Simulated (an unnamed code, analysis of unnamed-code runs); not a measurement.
# Ca_Al (+1) in a 72-atom cell of AlN (P6_3mc)

Aim: the structure, spin and electronic states of Ca_Al in AlN (P6_3mc) with charge +1. The model is a cell of 72 host atoms with 1 Al taken out and 1 Ca put in.

Program: the unnamed code. Level of theory: plane-wave PAW DFT, PBE; relaxation and single points of a defect supercell at fixed charge in a uniform background. Results are calculated unless marked as measured.

## Step 1: Starting point

The cell holds 72 atoms: 35 Al, 36 N and 1 Ca. Cell: a = 9.389 Å, b = 9.389 Å, c = 10.035 Å, α = 90.0°, β = 90.0°, γ = 120.0°. It derives from AlN (space group P6_3mc). Nearest the centre at fractional (0.444, 0.556, 0.500): Ca34 at 0.00 Å, N11 at 1.90 Å, N43 at 1.90 Å, N35 at 1.90 Å, N40 at 1.91 Å, Al13 at 3.09 Å, Al9 at 3.09 Å, Al41 at 3.09 Å. The cell carries charge +1.

Coordinates:

```xyz
72
Lattice="9.3893 0.0000 0.0000 -4.6946 8.1313 0.0000 0.0000 0.0000 10.0348" Properties=species:S:1:pos:R:3 pbc="T T T"
Al    1.5649    0.9035    2.5049
Al    0.0000    1.8070    5.0136
N     1.5649    0.9035    4.4192
N     0.0000    1.8070    1.9104
Al    1.5649    0.9035    7.5223
Al    0.0000    1.8070   10.0310
N     1.5649    0.9035    9.4366
N     0.0000    1.8070    6.9279
Al    0.0000    3.6139    2.5049
Al   -1.5649    4.5174    5.0136
N     0.0000    3.6139    4.4192
N    -1.5649    4.5174    1.9104
Al    0.0000    3.6139    7.5223
Al   -1.5649    4.5174   10.0310
N     0.0000    3.6139    9.4366
N    -1.5649    4.5174    6.9279
Al   -1.5649    6.3244    2.5049
Al   -3.1298    7.2279    5.0136
N    -1.5649    6.3244    4.4192
N    -3.1298    7.2279    1.9104
Al   -1.5649    6.3244    7.5223
Al   -3.1298    7.2279   10.0310
N    -1.5649    6.3244    9.4366
N    -3.1298    7.2279    6.9279
Al    4.6946    0.9035    2.5049
Al    3.1298    1.8070    5.0136
N     4.6946    0.9035    4.4192
N     3.1298    1.8070    1.9104
Al    4.6946    0.9035    7.5223
Al    3.1298    1.8070   10.0310
N     4.6946    0.9035    9.4366
N     3.1298    1.8070    6.9279
Al    3.1298    3.6139    2.5049
Ca    1.5649    4.5174    5.0136
N     3.1298    3.6139    4.4192
N     1.5649    4.5174    1.9104
Al    3.1298    3.6139    7.5223
Al    1.5649    4.5174   10.0310
N     3.1298    3.6139    9.4366
N     1.5649    4.5174    6.9279
Al    1.5649    6.3244    2.5049
Al    0.0000    7.2279    5.0136
N     1.5649    6.3244    4.4192
N     0.0000    7.2279    1.9104
Al    1.5649    6.3244    7.5223
Al    0.0000    7.2279   10.0310
N     1.5649    6.3244    9.4366
N     0.0000    7.2279    6.9279
Al    7.8244    0.9035    2.5049
Al    6.2595    1.8070    5.0136
N     7.8244    0.9035    4.4192
N     6.2595    1.8070    1.9104
Al    7.8244    0.9035    7.5223
Al    6.2595    1.8070   10.0310
N     7.8244    0.9035    9.4366
N     6.2595    1.8070    6.9279
Al    6.2595    3.6139    2.5049
Al    4.6946    4.5174    5.0136
N     6.2595    3.6139    4.4192
N     4.6946    4.5174    1.9104
Al    6.2595    3.6139    7.5223
Al    4.6946    4.5174   10.0310
N     6.2595    3.6139    9.4366
N     4.6946    4.5174    6.9279
Al    4.6946    6.3244    2.5049
Al    3.1298    7.2279    5.0136
N     4.6946    6.3244    4.4192
N     3.1298    7.2279    1.9104
Al    4.6946    6.3244    7.5223
Al    3.1298    7.2279   10.0310
N     4.6946    6.3244    9.4366
N     3.1298    7.2279    6.9279
```

Screening for the image-charge correction: ε∞ = (4.49, 4.49, 4.72), ε0 = (8.15, 8.15, 9.65), computed on the host (DFPT, PBEsol, on the r2SCAN cell), and a cell off the functional's own equilibrium shifts the ionic part.

The cell's shortest repeat is 9.4 Å.

The run is spin-polarised, with the moment locked to 2 μB.

## Step 2: Relaxing the atoms, PBE

Each atom starts 0.05 Å or so off its site in a random direction: a symmetric start keeps its symmetry, and would miss off-centre moves and Jahn–Teller distortions. Forces are taken at the zone centre alone. The cell holds 1 electron fewer than the neutral one, with a uniform background that keeps it neutral on the whole. The moment is locked at 2 μB to get this spin state; other moments, where tried, are runs of their own.

qp1_M2.relax_smeared/input.yaml

```yaml
crystal:
  lattice:
    - [3.12975696, 3.0e-08, 0.0]
    - [-1.5648785, 2.71044902, 0.0]
    - [0.0, 0.0, 5.0174033]
  atoms:
    - { symbol: Al, position: [0.66666667, 0.33333333, 0.49923537] }
    - { symbol: Al, position: [0.33333333, 0.66666667, 0.99923537] }
    - { symbol: "N", position: [0.66666667, 0.33333333, 0.88076463] }
    - { symbol: "N", position: [0.33333333, 0.66666667, 0.38076463] }
  supercell: [3, 3, 2]
  defects: [{ substitution: { at: 33, symbol: Ca } }]
total_charge: 1
basis:
  ecutwfc: 420
  xc_grid: 2
hamiltonian:
  xc: pbe
  pseudopotentials: { kind: paw, paw: { folder: soft_1 } }
kpoints:
  mp_grid: { grid: [1, 1, 1] }
magnetization:
  spin_polarized: true
  initial_magnetization: 2
  spin_locking: { lock_magnetization: hard }
scf:
  occupations: { method: fermi_dirac, width: 0.01 }
  max_iter: 60
output:
  forces: true
  charged_corrections: { epsilon: [4.49, 4.49, 4.72], static_epsilon: [8.15, 8.15, 9.65] }
relax:
  f_tol: 0.01
  max_steps: 80
  random_displacement: { amplitude: 0.05, seed: 9862 }
checkpoint:
  write: "../qp1_M2.relax_smeared.run"
  compress: false
  write_wavefunctions: true
  write_every: 100000
```

Started as:

```sh
> dft run input.yaml --threads 4 --pin off --max-ram 7536MiB --backend cpu --events-out ev --progress --plain --runs-dir out
```

Numbers of over 12 decimals in the logs are rounded to 6 here.

Output:

```text
[... repeated set-up lines and file paths are left out, and long positions are rounded to six places ...]
Engine: dft, aarch64-unknown-linux-gnu
Pseudopotentials: kind: paw
Pseudopotential: Al, paw, valence charge 3, recommended cutoff 420 eV (normal), soft_1/Al.paw
Pseudopotential: N, paw, valence charge 5, recommended cutoff 420 eV (normal), soft_1/N.paw
Pseudopotential: Ca, paw, valence charge 10, recommended cutoff 420 eV (normal), soft_1/Ca.paw
Functional definition: PBE
  parameter kappa = 0.804
  parameter beta = 0.066725
  exchange = pbe_x(kappa = kappa, mu = beta*pi^2/3)
  correlation = pbe_c(beta = beta)
Crystal: 72 atoms, lattice volume = 766.132 Å³
Basis set: ecut = 420 eV, 14913 PW (Γ), exchange–correlation on 128×128×144 points (8 copies of the dense FFT grid, shifted against one another)
Bands: 220, of which v1, the nominal top of the filled ones, is band 147 counted from 1 (146 counted from 0)
Symmetry: 1 space group operations
k-points: 1
Non-local potential: Al, projectors of the file, l = 0: 2, l = 1: 2, l = 2: 1
Non-local potential: N, projectors of the file, l = 0: 2, l = 1: 2, l = 2: 1
Non-local potential: Ca, projectors of the file, l = 0: 3, l = 1: 2, l = 2: 2
PAW form: soft (Blöchl's): semilocal exchange-correlation on the pseudo side does not see the compensation charge
PAW one-centre angular grid: Al, 110 points (default); XC on 64 Gauss nodes
PAW one-centre angular grid: N, 110 points (default); XC on 64 Gauss nodes
PAW one-centre angular grid: Ca, 110 points (default); XC on 64 Gauss nodes
Initial density: superposition of atomic densities (chi_scale 0.1, normalization cell, long waves kept (reshape's long-wave potential 0.30 eV rms))
Starting moments: Σ|m| = 2 μB on 72 of 72 sites
Initial wavefunctions: pseudopotential atomic-orbital guess
Functional: x = pbe(κ = 0.804, μ = 0.219515), c = pbe(β = 0.066725)
SCF iter   1: F=—  HF=-34610.549852 eV  |F-HF|=—  |Δ(HF+E_count)|=         —  Δρ=7.12e-2 (↑7.12e-2 ↓6.93e-2)  dr2=2.13e2  dr2_m=1.71e-1  M=2.000 μB ∫|m|=2.011 μB  β_m=0.30  ethr=3.10e-3  ⟨swp⟩=10.0  Hψ=2147  notcnv=0  defer=77
preconditioner: auto → Resta (q_TF=auto, 2.326 Å⁻¹)  ε∞=3.8  [insulator: Δε(μ)=0.041 eV  Ē_g=13.573 eV  σ=0.010 eV  W_gap=0.77  n_scr=162 (ndim 8)  ℏωp=22.7 eV  f_vac=0.000  D(μ)=20.58/eV (n_scr^D=144)  ε∞_Penn≈3.8]
spin=Collinear: Resta preconditioning applied to the charge; magnetization (m = ρ↑ − ρ↓) channel mixes plain (no charge-response kernel on spin).
SCF iter   2: F=—  HF=-34562.696561 eV  |F-HF|=—  |Δ(HF+E_count)|=    4.79e1  Δρ=3.54e-2 (↑3.54e-2 ↓3.42e-2)  dr2=5.89e1  dr2_m=4.82e-2  M=2.000 μB ∫|m|=2.038 μB  β_m=0.44  ethr=3.10e-3  ⟨swp⟩=3.5  Hψ=821  notcnv=0  defer=134
SCF iter   3: F=—  HF=-34547.848309 eV  |F-HF|=—  |Δ(HF+E_count)|=    1.48e1  Δρ=2.31e-2 (↑1.48e-2 ↓2.31e-2)  dr2=7.26e0  dr2_m=5.71e-1  M=2.000 μB ∫|m|=2.178 μB  β_m=0.57  ethr=3.10e-3  ⟨swp⟩=3.5  Hψ=827  notcnv=0  defer=132
SCF iter   4: F=—  HF=-34547.350889 eV  |F-HF|=—  |Δ(HF+E_count)|=   4.97e-1  Δρ=1.41e-2 (↑8.84e-3 ↓1.41e-2)  dr2=3.19e0  dr2_m=2.21e-1  M=2.000 μB ∫|m|=2.136 μB  β_m=0.65  ethr=2.47e-3  ⟨swp⟩=2.0  Hψ=640  notcnv=0  defer=132
SCF iter   5: F=—  HF=-34547.510438 eV  |F-HF|=—  |Δ(HF+E_count)|=   1.60e-1  Δρ=1.29e-2 (↑4.68e-3 ↓1.29e-2)  dr2=2.82e0  dr2_m=1.99e-1  M=2.000 μB ∫|m|=2.179 μB  β_m=0.54  ethr=1.08e-3  ⟨swp⟩=3.0  Hψ=581  notcnv=0  defer=132
SCF iter   6: F=—  HF=-34547.261277 eV  |F-HF|=—  |Δ(HF+E_count)|=   2.49e-1  Δρ=4.45e-3 (↑1.60e-3 ↓4.45e-3)  dr2=4.41e-1  dr2_m=2.87e-2  M=2.000 μB ∫|m|=2.140 μB  β_m=0.61  ethr=9.59e-4  ⟨swp⟩=2.0  Hψ=516  notcnv=0  defer=132
SCF iter   7: F=—  HF=-34547.265839 eV  |F-HF|=—  |Δ(HF+E_count)|=   4.56e-3  Δρ=2.60e-3 (↑1.01e-3 ↓2.60e-3)  dr2=1.93e-1  dr2_m=8.43e-3  M=2.000 μB ∫|m|=2.148 μB  β_m=0.56  ethr=1.50e-4  ⟨swp⟩=3.0  Hψ=541  notcnv=0  defer=132
SCF iter   8: F=—  HF=-34547.261786 eV  |F-HF|=—  |Δ(HF+E_count)|=   4.05e-3  Δρ=8.11e-4 (↑5.73e-4 ↓8.11e-4)  dr2=6.29e-2  dr2_m=6.75e-4  M=2.000 μB ∫|m|=2.145 μB  β_m=0.67  ethr=6.56e-5  ⟨swp⟩=4.0  Hψ=333  notcnv=0  defer=132
SCF iter   9: F=—  HF=-34547.261196 eV  |F-HF|=—  |Δ(HF+E_count)|=   5.91e-4  Δρ=2.42e-3 (↑3.35e-4 ↓2.42e-3)  dr2=7.28e-2  dr2_m=1.06e-2  M=2.000 μB ∫|m|=2.155 μB  β_m=0.80  ethr=2.14e-5  ⟨swp⟩=5.0  Hψ=560  notcnv=0  defer=132
SCF iter  10: F=—  HF=-34547.259543 eV  |F-HF|=—  |Δ(HF+E_count)|=   1.65e-3  Δρ=1.26e-3 (↑2.93e-4 ↓1.26e-3)  dr2=2.78e-2  dr2_m=2.16e-3  M=2.000 μB ∫|m|=2.155 μB  β_m=0.78  ethr=2.14e-5  ⟨swp⟩=2.5  Hψ=330  notcnv=0  defer=132
SCF iter  11: F=—  HF=-34547.260031 eV  |F-HF|=—  |Δ(HF+E_count)|=   4.88e-4  Δρ=2.78e-3 (↑2.21e-4 ↓2.78e-3)  dr2=9.48e-2  dr2_m=1.36e-2  M=2.000 μB ∫|m|=2.153 μB  β_m=0.58  ethr=9.47e-6  ⟨swp⟩=4.0  Hψ=582  notcnv=0  defer=132  recentre
SCF iter  12: F=—  HF=-34547.258488 eV  |F-HF|=—  |Δ(HF+E_count)|=   1.54e-3  Δρ=2.03e-3 (↑1.30e-4 ↓2.03e-3)  dr2=5.38e-2  dr2_m=7.31e-3  M=2.000 μB ∫|m|=2.153 μB  β_m=0.67  ethr=9.47e-6  ⟨swp⟩=2.0  Hψ=423  notcnv=0  defer=132
SCF iter  13: F=—  HF=-34547.258096 eV  |F-HF|=—  |Δ(HF+E_count)|=   3.93e-4  Δρ=1.51e-3 (↑1.05e-4 ↓1.51e-3)  dr2=3.23e-2  dr2_m=3.96e-3  M=2.000 μB ∫|m|=2.153 μB  β_m=0.84  ethr=9.47e-6  ⟨swp⟩=1.5  Hψ=309  notcnv=0  defer=132
SCF iter  14: F=—  HF=-34547.257338 eV  |F-HF|=—  |Δ(HF+E_count)|=   7.58e-4  Δρ=2.39e-4 (↑6.30e-5 ↓2.39e-4)  dr2=1.04e-3  dr2_m=8.89e-5  M=2.000 μB ∫|m|=2.154 μB  β_m=0.82  ethr=9.47e-6  ⟨swp⟩=2.0  Hψ=318  notcnv=0  defer=132
SCF iter  15: F=—  HF=-34547.258105 eV  |F-HF|=—  |Δ(HF+E_count)|=   7.67e-4  Δρ=4.60e-4 (↑5.07e-5 ↓4.60e-4)  dr2=3.27e-3  dr2_m=3.55e-4  M=2.000 μB ∫|m|=2.153 μB  β_m=0.82  ethr=3.54e-7  ⟨swp⟩=2.0  Hψ=501  notcnv=0  defer=132
SCF iter  16: F=—  HF=-34547.258032 eV  |F-HF|=—  |Δ(HF+E_count)|=   7.29e-5  Δρ=1.02e-4 (↑2.99e-5 ↓1.02e-4)  dr2=1.90e-4  dr2_m=1.29e-5  M=2.000 μB ∫|m|=2.154 μB  β_m=0.66  ethr=3.54e-7  ⟨swp⟩=1.5  Hψ=314  notcnv=0  defer=132
SCF iter  17: F=—  HF=-34547.258020 eV  |F-HF|=—  |Δ(HF+E_count)|=   1.24e-5  Δρ=1.58e-4 (↑1.24e-5 ↓1.58e-4)  dr2=3.95e-4  dr2_m=4.22e-5  M=2.000 μB ∫|m|=2.154 μB  β_m=0.54  ethr=6.45e-8  ⟨swp⟩=2.0  Hψ=525  notcnv=0  defer=132
SCF iter  18: F=—  HF=-34547.258009 eV  |F-HF|=—  |Δ(HF+E_count)|=   1.03e-5  Δρ=3.43e-5 (↑6.82e-6 ↓3.43e-5)  dr2=1.79e-5  dr2_m=2.07e-6  M=2.000 μB ∫|m|=2.154 μB  β_m=0.77  ethr=6.45e-8  ⟨swp⟩=1.5  Hψ=309  notcnv=0  defer=132
SCF iter  19: F=—  HF=-34547.258009 eV  |F-HF|=—  |Δ(HF+E_count)|=   1.41e-7  Δρ=4.26e-5 (↑4.11e-6 ↓4.26e-5)  dr2=2.52e-5  dr2_m=3.09e-6  M=2.000 μB ∫|m|=2.154 μB  β_m=0.77  ethr=6.10e-9  ⟨swp⟩=1.5  Hψ=309  notcnv=0  defer=132
[...]
relax step   6: F+E_penalty+E_count = -34552.80001475 eV  Δ(F+E_penalty+E_count) = -7.231e-3 eV  max|allowed force component| = 1.276e-1 eV/Å  Δτ_max = 0.0323 Å  (9 SCF iters, dr2 threshold 2.10e-6 eV, accepted)
relax step   7: F+E_penalty+E_count = -34552.80422593 eV  Δ(F+E_penalty+E_count) = -4.211e-3 eV  max|allowed force component| = 4.485e-2 eV/Å  Δτ_max = 0.0207 Å  (8 SCF iters, dr2 threshold 7.88e-6 eV, accepted)
relax step   8: F+E_penalty+E_count = -34552.80506100 eV  Δ(F+E_penalty+E_count) = -8.351e-4 eV  max|allowed force component| = 2.135e-2 eV/Å  Δτ_max = 0.0064 Å  (8 SCF iters, dr2 threshold 2.49e-7 eV, accepted)
relax step   9: F+E_penalty+E_count = -34552.80517984 eV  Δ(F+E_penalty+E_count) = -1.188e-4 eV  max|allowed force component| = 1.560e-2 eV/Å  Δτ_max = 0.0070 Å  (8 SCF iters, accepted)
SCF iter   1: F=—  HF=-34552.804441 eV  |F-HF|=—  |Δ(HF+E_count)|=         —  Δρ=1.08e-4 (↑6.83e-5 ↓1.08e-4)  dr2=9.57e-5  dr2_m=2.88e-5  M=2.000 μB ∫|m|=2.171 μB  β_m=0.30  ethr=3.34e-7  ⟨swp⟩=5.0  Hψ=1026  notcnv=0  defer=132
SCF iter   2: F=—  HF=-34552.805235 eV  |F-HF|=—  |Δ(HF+E_count)|=   7.94e-4  Δρ=7.65e-5 (↑4.79e-5 ↓7.65e-5)  dr2=4.11e-5  dr2_m=1.60e-5  M=2.000 μB ∫|m|=2.171 μB  β_m=0.60  ethr=3.26e-8  ⟨swp⟩=2.0  Hψ=511  notcnv=0  defer=132
SCF iter   3: F=—  HF=-34552.805249 eV  |F-HF|=—  |Δ(HF+E_count)|=   1.43e-5  Δρ=1.59e-5 (↑1.36e-5 ↓1.59e-5)  dr2=3.65e-6  dr2_m=6.05e-7  M=2.000 μB ∫|m|=2.171 μB  β_m=0.61  ethr=1.40e-8  ⟨swp⟩=2.0  Hψ=604  notcnv=0  defer=132
SCF iter   4: F=—  HF=-34552.805250 eV  |F-HF|=—  |Δ(HF+E_count)|=   5.22e-7  Δρ=1.49e-5 (↑4.64e-6 ↓1.49e-5)  dr2=2.68e-6  dr2_m=4.54e-7  M=2.000 μB ∫|m|=2.171 μB  β_m=0.65  ethr=1.24e-9  ⟨swp⟩=2.0  Hψ=594  notcnv=0  defer=132
SCF iter   5: F=—  HF=-34552.805250 eV  |F-HF|=—  |Δ(HF+E_count)|=   4.65e-8  Δρ=5.24e-6 (↑4.83e-6 ↓5.24e-6)  dr2=7.92e-7  dr2_m=1.76e-8  M=2.000 μB ∫|m|=2.171 μB  β_m=0.54  ethr=9.12e-10  ⟨swp⟩=2.0  Hψ=553  notcnv=0  defer=132
iter 6 did not close the SCF: its close was put off for a magnetic moment that had not settled (scf_convergence_deferred on its scf_iter line)
SCF iter   6: F=-34552.805250 eV  HF=-34552.805250 eV  |F-HF|=1.55e-8  |Δ(HF+E_count)|=   1.15e-7  Δρ=1.43e-6 (↑1.43e-6 ↓1.42e-6)  dr2=3.96e-8  dr2_m=7.08e-9  M=2.000 μB ∫|m|=2.171 μB  β_m=0.64  ethr=3.40e-11  ⟨swp⟩=2.0  Hψ=1190  notcnv=0
SCF iter   7: F=-34552.805250 eV  HF=-34552.805250 eV  |F-HF|=3.08e-9  |Δ(HF+E_count)|=   2.42e-9  Δρ=5.48e-7 (↑5.06e-7 ↓5.48e-7)  dr2=6.88e-9  dr2_m=6.14e-10  M=2.000 μB ∫|m|=2.171 μB  ethr=1.35e-11  ⟨swp⟩=1.0  Hψ=1049  notcnv=0
SCF 10 converged in 7 iterations: F = -34552.805250 eV  dr2 = 6.88e-9
relax step  10: F+E_penalty+E_count = -34552.80524966 eV  Δ(F+E_penalty+E_count) = -6.982e-5 eV  max|allowed force component| = 2.108e-3 eV/Å  Δτ_max = 0.0029 Å  (7 SCF iters, accepted)
NSCF: frozen V_eff on 1 k-points
the band table was solved once a step of the walk had ended and its energy, with any forces and stress, was formed, with the checks that follow a solve (2174 applications of the Hamiltonian). They found nothing against the state; [...]
SCF converged after 7 iterations
Stability checked in part: among states of this total moment the steps that led to this state did not find it unstable. No probe was made; neither looks for a lower state of another moment (fixed_total_moment; see scf.lower_state_search)
Magnetization: 2.0000 μB (148.0000 up, 146.0000 down)
Absolute magnetization: 2.1771 μB (∫|ρ↑−ρ↓|, with the PAW one-centre terms)
Spin contamination: 0.0076 ħ² per cell (⟨S²⟩ above its minimum at these occupations)
Per-site moments (μB) at R_I (Å): [(4.132622661359572e-5, 0.780058), (0.00095681, 0.771806), (0.00140811, 0.780343), [... 69 left out ...]
Free energy (F): -34552.805250 eV
Harris-Foulkes:  -34552.805250 eV  (|F-HF|=3.08e-9)
Internal energy: -34552.804634 eV  (E = F + TS)
E sigma→0 (E₀):  -34552.804942 eV
Entropy (-TS):   -0.000615 eV (-0.009 meV/atom)
Fermi energy:    7.284205 (↑ 9.176944, ↓ 7.284070) eV
--- Per-component energies (eV) ---
  E_band       = 412.925039
  E_kinetic    = 5855.705368
  E_local      = -8362.951008  (includes V_loc(G=0)·N_el)
  E_nonlocal   = 1679.175022
  E_hartree    = 3069.394033
  E_xc         = -3643.067395
  E_vxc        = -3964.365647  (∫ρ·V_xc dr)
  E_paw        = -21916.441750  (= ΣΔE_a)
  E_vpaw       = -933.458041  (= ΣTr[D̂ρ^β])
  E_aug_tail   = 0.031206  (compensation charges beyond the density's cutoff)
  E_ewald      = -11234.650110
  E_smearing   = -0.000615  (= −TS)
  E_closure    = 0.000000  (closes the sum)
  E_deformation_potential = 17.095099  (in the stress; not in F)
  Σ components = -34552.805250   (vs F -34552.805250, Δ=0.00e0)
--- Forces (eV/Å), atoms counted from 1 ---
  atom   1  Al     0.00069853     0.00001083    -0.00072108
  atom   2  Al     0.00009528     0.00007715     0.00024170
  [... 6 atoms left out ...]
  atom   9  Al    -0.00013492     0.00008472    -0.00014067
  [... 1 atom left out ...]
  atom  11  N      0.00014104     0.00024885     0.00046669
  [... 1 atom left out ...]
  atom  13  Al    -0.00009072     0.00032947     0.00024712
  [... 19 atoms left out ...]
  atom  33  Al     0.00054949    -0.00031689    -0.00070710
  atom  34  Ca    -0.00178016     0.00185587    -0.00047409
  atom  35  N      0.00023743    -0.00005918     0.00046113
  [... 4 atoms left out ...]
  atom  40  N      0.00011035    -0.00031979    -0.00011737
  atom  41  Al    -0.00015874    -0.00024205    -0.00030774
  [... 1 atom left out ...]
  atom  43  N     -0.00010532    -0.00039167     0.00048805
  [... 1 atom left out ...]
  atom  45  Al    -0.00016888     0.00046270    -0.00069025
  [... 27 atoms left out ...]
  max |Σ_I F_I| component: 6.64e-5 eV/Å
--- Charged-cell corrections in eV (Makov–Payne, q = +1.000 e, ε = [8.150, 8.150, 9.650]) ---
  F (periodic)     = -34552.805250  (uncorrected; the corrections below are reported, never added to it)
  E_corr1          = +0.260789  (monopole, q²α_M/2ε̄L, of the cell on which ε is isotropic)
  F Makov-Payne    = -34552.544460  (F + E_corr1; no measured alignment; for a localised charge, not one spread in a band: unchecked)
  no potential alignment in this run, which stands beside a crystal: run the host's input off dft write-host-input, and read the two finished runs by dft place-levels (neither reads a slab, a wire or a sheet, whose cell leaves a vacuum)
--- Band table (eV) ---
  k-point 0 ↑: bands = ["-30.9783", "-12.4109", "-12.4107", "-12.1282", [... 212 left out ...] "17.2898", "17.2899", "17.5529", "17.5673"]
  k-point 0 ↓: bands = ["-30.8914", "-12.2631", "-12.2629", "-12.0903", [... 212 left out ...] "17.3882", "17.3883", "17.5598", "17.5904"]
--- Relaxed structure (10 steps of the walk, 10 accepted, 0 SCFs on fresh bases) ---
  F+E_penalty+E_count = -34552.80524966 eV   max|allowed force component| = 2.108e-3 eV/Å
  atoms:
    - { symbol: Al, position: [0.222745, 0.110741, 0.248572] }
    - { symbol: Al, position: [0.106864, 0.215192, 0.503326] }
    [... 6 atoms left out ...]
    - { symbol: Al, position: [0.214434, 0.440272, 0.240225] }
    [... 1 atom left out ...]
    - { symbol: N, position: [0.181349, 0.423727, 0.429603] }
    [... 1 atom left out ...]
    - { symbol: Al, position: [0.223586, 0.444844, 0.755578] }
    [... 19 atoms left out ...]
    - { symbol: Al, position: [0.560588, 0.440274, 0.240227] }
    - { symbol: Ca, position: [0.445210, 0.555640, 0.484423] }
    - { symbol: N, position: [0.577132, 0.423728, 0.429602] }
    [... 4 atoms left out ...]
    - { symbol: N, position: [0.445207, 0.555656, 0.710939] }
    - { symbol: Al, position: [0.560592, 0.786429, 0.240228] }
    [... 1 atom left out ...]
    - { symbol: N, position: [0.577135, 0.819512, 0.429605] }
    [... 1 atom left out ...]
    - { symbol: Al, position: [0.556016, 0.777274, 0.755586] }
    [... 27 atoms left out ...]
```

The job ended after 1.8 min (4 threads of Arm Neoverse V1, shared host; peak memory 1.3 GiB).

Step by step:

```
step  energy less that of the first step (eV)  largest force component (eV/Å)
   1                                   0.0000                          7.2915
   2                                  -4.0872                          3.2024
   3                                  -5.2470                          1.2438
   4                                  -5.5057                          0.2568
   5                                  -5.5348                          0.1832
   6                                  -5.5420                          0.1276
   7                                  -5.5462                          0.0448
   8                                  -5.5471                          0.0214
   9                                  -5.5472                          0.0156
  10                                  -5.5472                          0.0021
```

The atoms that moved most (Å, from the sites as typed, ahead of the random displacement, the mean shift of all atoms taken out):

```
atom      dx      dy      dz  length
 N11  -0.293  -0.169  -0.109   0.356
 N35   0.293  -0.169  -0.109   0.356
 N43   0.000   0.339  -0.109   0.356
 N40   0.000   0.000   0.205   0.205
Ca34   0.000   0.000  -0.154   0.154
 Al9  -0.060  -0.035  -0.095   0.118
Al41   0.000   0.070  -0.095   0.118
Al33   0.060  -0.035  -0.095   0.118
```

The largest force component ends at 0.0021 eV/Å, within the tolerance of 0.01 eV/Å. The energy fell by 5.55 eV, counted from the randomly displaced start.

Neighbours of Ca34 at the end:

```
atom  distance (Å)
 N35         2.215
 N11         2.215
 N43         2.215
 N40         2.273
 N36         2.848
Al33         3.086
 Al9         3.086
Al41         3.086
```

(Part 1 of 2 ends here.)

[Logs are printed without paths, hosts, clocks, repeated set-up lines and the standing remarks that a program may print on its own settings, such as how far it seeks lower states.]

[Hosts, paths, dates, database ids (printed as entryN), source tags and the programs' standing remarks are cut or masked in the printed files.]

[A defect's name tells the site on which it was built; relaxed atoms can leave that site.]

[For some hosts the program warned that the k-mesh of the response run may be too coarse for force constants and the static dielectric constant; such warnings are not shown here.]
